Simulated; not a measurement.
# Charge state +1 of V_Al-H4 in AlP (F-43m), part 2 of 2

How does the lattice of AlP (F-43m) respond to V_Al-H4 at charge +1, and which states lie at the filling edge? The model is a cell of 64 host atoms with 1 Al taken out and 4 H put in.

Plane-wave PAW DFT, PBE; relaxation and single points of a defect supercell at fixed charge in a uniform background.

So far. Step 2 (Relaxation, PBE): Neighbours of the added atoms: H64: P8 1.42, H67 2.00, H65 2.00 Å; H65: P31 1.42, H66 2.00, H67 2.00 Å; H66: P46 1.42, H65 2.00, H67 2.00 Å; H67: P53 1.42, H66 2.00, H64 2.00 Å.

### 3. Single point

Level of this step: plane-wave PAW DFT, PBE; single point of a charged defect supercell on the structure relaxed with PBE.

The relaxed structure is kept and the sampling changed to a 2×2×2 shifted mesh. This run also reports how far each state near the gap is spread.

The sampling is now a 2×2×2 shifted mesh.

The input, qp1.point/input.yaml:

```yaml
crystal:
  checkpoint: "../qp1.relax_smeared.run"
  host: checkpoint
total_charge: 1
basis:
  ecutwfc: 420
  xc_grid: 2
hamiltonian:
  xc: pbe
kpoints:
  mp_grid: { grid: [2, 2, 2], shift: [0.5, 0.5, 0.5] }
scf:
  occupations: { method: fermi_dirac, width: 0.01 }
  max_iter: 100
output:
  forces: true
  eigenvalues: true
  charged_corrections:
    epsilon: 8.12
    static_epsilon: 10.38
    defect_position: [0.5, 0.5, 0.5]
  eigenstates: { localisation: true }
  populations: true
  band_densities: [{ bands: [v1, v1] }, { bands: [c1, c1] }]
  write_density: true
  write_potential: true
  volumetric_format: npy
  elf: true
checkpoint:
  read: "../qp1.relax_smeared.run"
  write: "../qp1.point.run"
  compress: false
  write_wavefunctions: false
  write_every: 100000
```

Run with:

```console
$ dft run input.yaml --threads 4 --pin off --max-ram 7536MiB --backend cpu --events-out ev --progress --plain --runs-dir out
```

Numbers of over 12 decimals in the logs are rounded to 6 here.

Log:

```text
[...]
crystal.checkpoint: the structure is that of <dir>, a `relax` run, at its step 5: its result, under pbe at a charge of 1 e; 67 atoms read, 0 with a starting moment; crystal.structure_sha256 for this input is
[...]
Crystal: 67 atoms, lattice volume = 1336.253 Å³
Basis set: ecut = 420 eV, 26001 PW (Γ), exchange–correlation on 150×150×150 points (8 copies of the dense FFT grid, shifted against one another)
Bands: 195, of which v1, the nominal top of the filled ones, is band 128 counted from 1 (127 counted from 0)
Symmetry: 1 space group operations
[...]
k-points: 4 of 8 (time reversal used)
[...]
iter 1 solved again at ethr=2.78e-5 eV; its pass at ethr=3.10e-3 eV (dr2=7.11e-2 eV) is discarded
[...]
SCF iter   6: F=-40952.105639 eV  HF=-40952.105639 eV  |F-HF|=8.81e-8  |Δ(HF+E_count)|=   4.53e-6  Δρ=2.12e-6  dr2=9.08e-8  ethr=3.91e-11  ⟨swp⟩=12.0  Hψ=6808  notcnv=0
SCF 1 converged in 6 iterations: F = -40952.105639 eV  dr2 = 9.08e-8
[...]
SCF converged after 6 iterations
Free energy (F): -40952.105639 eV
[...]
Internal energy: -40952.105639 eV  (E = F + TS)
E sigma→0 (E₀):  -40952.105639 eV
Fermi energy:    5.671367 eV
[...]
--- Forces (eV/Å), atoms counted from 1 ---
  atom   1  Al    -0.00013685    -0.00023015     0.00028284
  atom   2  Al     0.00005732     0.00486697    -0.00472964
  [... 5 atoms left out ...]
  atom   8  P     -0.00902246    -0.00922489     0.00902801
  [... 22 atoms left out ...]
  atom  31  P     -0.00956537     0.00881616    -0.00869302
  [... 2 atoms left out ...]
  atom  34  Al    -0.00759097     0.00919060    -0.00910620
  [... 9 atoms left out ...]
  atom  44  Al    -0.00942689     0.00741876    -0.00870121
  [... 1 atom left out ...]
  atom  46  P      0.00904285     0.00885593     0.00865288
  [... 6 atoms left out ...]
  atom  53  P      0.00872275    -0.00876999    -0.00915922
  [... 10 atoms left out ...]
  atom  64  H      0.06389587     0.06341852    -0.06326791
  atom  65  H      0.06281349    -0.06379159     0.06365033
  atom  66  H     -0.06321079    -0.06381161    -0.06362237
  atom  67  H     -0.06360027     0.06314269     0.06256267
  max |Σ_I F_I| component: 1.04e-5 eV/Å
--- Charged-cell corrections in eV (Makov–Payne, q = +1.000 e, ε = 8.120 of the electrons, 10.380 with the ions) ---
[...]
E_corr1          = +0.228406  (monopole, q²α_M/2εL)
  F Makov-Payne    = n/a  (the rows are of the electrons' constant alone; dft place-levels tells what screens the charge)
[...]
--- Band table (eV) ---
[...]
[... further k-points left out ...]
--- Löwdin populations: 67 sites ---
  site symbol       q [e]
     0     Al      2.5901
     1     Al      2.5911
  [... 5 atoms left out ...]
     7      P      5.1229
  [... 22 atoms left out ...]
    30      P      5.1229
  [... 2 atoms left out ...]
    33     Al      2.5944
  [... 9 atoms left out ...]
    43     Al      2.5944
  [... 1 atom left out ...]
    45      P      5.1229
  [... 6 atoms left out ...]
    52      P      5.1229
  [... 10 atoms left out ...]
    63      H      0.9915
    64      H      0.9915
    65      H      0.9915
    66      H      0.9915
  spilling = 0.007596 (of n_electrons = 256.000000)
--- Band densities, each state counted as filled ---
  window                                       electrons  max residual (eV)  cut levels
  bands: [v1, v1]                               2.000000             2.8e-9           4
  bands: [c1, c1]                               2.000000             1.8e-4           0
```

Wall time 64 s (4 threads of Arm Neoverse V2, shared host); peak memory 4.5 GiB.

Under PBE at a 2×2×2 shifted mesh the largest force component on this structure is 0.06 eV/Å.

From eigenstates.tsv, first k-point; energies on the run's zero. The participation number counts the atoms that a state is spread over, of 67; bands count from 0.

```csv
spin,band,energy (eV),occupation,participation,largest share on,share
both,122,4.001,2.00,51.0,P16,0.03
both,123,4.229,2.00,41.1,P39,0.05
both,124,4.229,2.00,41.2,P22,0.05
both,125,4.262,2.00,43.1,P29,0.04
both,126,4.523,2.00,49.1,P6,0.03
both,127,4.523,2.00,49.1,P5,0.03
both,128,6.813,0.00,63.2,Al9,0.02
both,129,6.859,0.00,61.3,Al2,0.02
both,130,6.859,0.00,61.3,Al4,0.02
both,131,7.409,0.00,55.8,P8,0.05
both,132,7.509,0.00,58.3,Al41,0.03
```

Under PBE at the first k-point of a 2×2×2 shifted mesh, the highest filled state is spread over 49 of 67 atoms, and the lowest empty one, 2.29 eV above it, is spread over 63 of 67 atoms.

Löwdin populations of the atoms near the centre, and their excess over far atoms of the same element, which can also hold differences between inequivalent host sites (the log counts sites from 0):

```csv
atom,distance from the centre (Å),electrons,excess
H64,1.22,0.992,-
H66,1.22,0.992,-
H67,1.23,0.992,-
H65,1.23,0.992,-
P8,2.64,5.123,-0.208
P46,2.64,5.123,-0.208
P53,2.64,5.123,-0.208
P31,2.64,5.123,-0.208
```

Smooth density of the highest filled band in the ac plane at fractional y = 0.500, through the centre, with atoms of Al within 0.45 Å of it.

Ten steps, logarithmic in the rise over the least value, from '_' (0.01 × 1e-3 Å⁻³) to '@' (1.78 × 1e-3 Å⁻³), each cell a mean:
```
++##%%%%##++--....--++##%%%%##++**%%%%##**==::..::==**##%%%%**
##@@@@@@%%##++----**##%%@@@@@@##%%@@@@@@%%**++--==**%%@@@@@@%%
**%%@@@@@@%%##++++##@@@@@@@@%%####@@@@@@@@%%**++**%%@@@@@@@@##
==**%%@@@@@@%%####%%@@@@@@%%**==++##%%@@@@@@%%####@@@@@@%%##++
::==**##%%%%%%****%%@@%%##**==::--++##%%@@@@%%**##%%%%%%##++--
__..--++**##++--==**####++==::__..--==**####++--==**##**==::..
..--==**##%%##++++####**++--..__..::==**####**==**%%%%##++==::
--++##%%@@@@@@####%%%%##**++--::::==**##%%%%####%%@@@@%%%%**==
++##%%@@@@@@%%##**######**++==::--==**##%%##****##@@@@@@@@%%**
##%%@@@@@@%%##++==++******++==::--++++******====**##%%@@@@@@%%
**%%@@@@%%**++--::--========--::::==========::::==++##%%@@@@##
==**%%##**==::____..::::::::..____::::::::::____..--++##%%##++
++##%%%%##++--..__::--------::....--------::..__::==**##%%%%**
##@@@@@@%%##**==--==++++++++==::--==++++++++----++**%%@@@@@@%%
##%%@@@@@@%%##**++**####**++==::--++****##**++++**%%@@@@@@@@##
==**%%@@@@@@%%######%%%%##++==::--==**##%%%%####%%@@@@@@%%##++
::==**##%%@@%%##**%%%%##**==--..::--++**##%%##**%%@@@@%%##++--
__..--++**##**====**##**==--..____::--++**##++--++####**==--..
__--==**##%%##==++##%%##**++--..::==++##%%%%**==++####**++==::
--++##%%@@@@%%####@@@@@@%%##++--==**##%%@@@@%%####@@@@%%##**==
++##%%@@@@@@%%**##%%@@@@@@%%##++**%%@@@@@@@@##**##%%@@@@@@%%**
##%%@@@@@@%%**====##%%@@@@@@@@##%%@@@@@@@@##**==++##@@@@@@@@%%
**%%@@@@%%**++::::++**%%@@@@%%####@@@@%%##**==::--++##%%@@@@##
==**####**==::____::==**####**====##%%**++--..__..--++**####++
```
Columns run along a (11.0 Å), rows up along c (11.0 Å). Atoms in or near the plane, at fractional coordinates: Al at (0.00, 0.00), Al at (0.25, 0.25), Al at (0.00, 0.50), Al at (0.25, 0.75), Al at (0.50, 0.00), Al at (0.75, 0.25), Al at (0.75, 0.75).

Smooth density of the lowest empty band in the ac plane at fractional y = 0.500, through the centre, with atoms of Al within 0.45 Å of it.

Values in units of 1e-3 Å⁻³, 13 rows by 16 columns, each cell a mean:
```
1.9 2.3 0.9 0.4 0.4 0.7 1.8 2.2 2.0 2.2 0.9 0.4 0.3 0.7 2.0 2.1
1.3 1.6 1.7 1.3 1.2 1.7 1.7 1.4 1.4 1.6 1.8 1.3 1.2 1.6 1.7 1.4
0.3 0.8 1.6 1.2 1.0 1.8 1.0 0.4 0.3 0.8 1.7 1.4 0.9 1.7 1.0 0.4
0.2 0.7 1.5 1.0 1.4 2.6 1.2 0.4 0.3 0.9 2.3 1.9 0.9 1.5 0.9 0.3
0.7 1.4 1.8 1.6 2.1 2.2 1.0 0.5 0.4 0.7 1.9 2.3 1.7 1.8 1.6 0.9
2.0 2.3 1.1 0.6 0.7 0.6 1.1 2.8 3.0 1.6 0.6 0.7 0.6 0.8 2.0 2.3
1.3 2.4 0.7 0.2 0.3 0.2 1.5 4.1 4.4 2.3 0.3 0.3 0.3 0.4 2.0 1.7
1.9 2.2 1.3 0.8 0.9 0.8 1.0 2.1 2.2 1.3 0.8 0.9 0.8 1.1 2.0 2.1
0.5 1.2 1.8 1.7 2.4 2.5 1.1 0.3 0.3 0.8 2.2 2.6 1.8 1.8 1.4 0.6
0.2 0.7 1.4 0.8 1.0 2.3 1.1 0.4 0.3 0.8 2.1 1.5 0.6 1.4 0.9 0.3
0.4 0.9 1.8 1.4 1.3 1.8 1.1 0.4 0.3 0.9 1.7 1.5 1.2 1.8 1.2 0.5
1.8 1.9 1.5 1.0 1.0 1.5 1.9 1.9 1.9 1.9 1.6 1.1 0.9 1.4 1.8 1.8
1.5 2.3 0.8 0.3 0.3 0.5 1.7 1.9 1.6 2.1 0.7 0.3 0.2 0.5 1.9 1.9
```
Columns run along a (11.0 Å), rows up along c (11.0 Å). Atoms in or near the plane, at fractional coordinates: Al at (0.00, 0.00), Al at (0.25, 0.25), Al at (0.00, 0.50), Al at (0.25, 0.75), Al at (0.50, 0.00), Al at (0.75, 0.25), Al at (0.75, 0.75).

Electrostatic potential energy in the ac plane at fractional y = 0.500, through the centre, with atoms of Al within 0.45 Å of it. With pseudopotentials it is smooth inside the atoms' cores, unlike the true potential.

Ten even steps from '0' (-12 eV) to '9' (9 eV), each cell a mean:
```
3026899999987203204899999998502
1258999999998621147899999998741
7788888888988877788899888888887
9999875446789999999887544688999
9999740101589999999873010168999
9999711540379999999860254048999
9999730220489999999861021058999
9999863224789999999986312578999
8898888778899999999988877888998
4678999999999889989999999998875
0047999999999888888999999998620
5116899999999889889999999998403
3026899999999888888999999998402
1258999999999888888999999998741
7788899999999999999999999998887
9999886557889999999987656788999
9999851002689999999974100268999
9999711440379999999861143048999
9999720330379999999861142058999
9999852013689999999875101378999
8998887667889998899888767788998
4678999999998764568899999998875
0047999999997400026899999998620
5116899999986115403899999998403
```
Columns run along a (11.0 Å; values clipped at the 3rd and 97th percentile), rows up along c (11.0 Å). Atoms in or near the plane, at fractional coordinates: Al at (0.00, 0.00), Al at (0.25, 0.25), Al at (0.00, 0.50), Al at (0.25, 0.75), Al at (0.50, 0.00), Al at (0.75, 0.25), Al at (0.75, 0.75).

From the caveats of place-levels on the PBE run of this state at a 2×2×2 shifted mesh, each cut to its opening words:

- charge +1: how wide its charge is, is not read beside other atoms or cores, and a band state would take no correction

### 4. What came out

| Item | Value |
| --- | --- |
| charge | +1 |
| total moment | none, the run has no spin polarisation |
| energy gained in the first finished relaxation of this state as set up | 1.78 eV, from the start as set up |
| largest displacement from the places given at the start | 0.28 Å |
| atoms nearest to the centre | H 1.22, H 1.22, H 1.23, H 1.23, P 2.64, P 2.64, P 2.64, P 2.64 Å |
| highest filled state at the first k-point | spread over 49 of 67 atoms |
| lowest empty state at the first k-point | 2.29 eV above it, spread over 63 of 67 atoms |

What this shows: At charge +1 the cell relaxes by 1.78 eV from its start (a figure that depends in part on that start) in its first finished relaxation; after the last one (PBE) atoms stand up to 0.28 Å from the places given at the start; at the first k-point the highest filled state is spread over 49 of 67 atoms and the lowest empty one lies 2.29 eV above it. place-levels (PBE) holds charge +1 at 0 μB, and puts (+1/0) at 1.71 eV (with band filling) above the valence top, with a gap of 1.63 eV. The energy fell by 1.775 eV from the randomly displaced start; against the sites as typed, H66 ends farthest off, by 0.28 Å, once the mean shift is taken out. Against a neutral run at the same places, place-levels reads the difference in charge as wide (5.29 Å where it is widest against the cell, wide from 1.91 Å); the carrier so read can be that of either run. Limits: PBE makes the gap too small and tends to spread out bound carriers.

[Logs are printed without paths, hosts, clocks, repeated set-up lines and the standing remarks that a program may print on its own settings, such as how far it seeks lower states.]

[Hosts, paths, dates, database ids (printed as entryN), source tags and the programs' standing remarks are cut or masked in the printed files.]

[A defect's name tells the site on which it was built; relaxed atoms can leave that site.]

[For some hosts the program warned that the k-mesh of the response run may be too coarse for force constants and the static dielectric constant; such warnings are not shown here.]
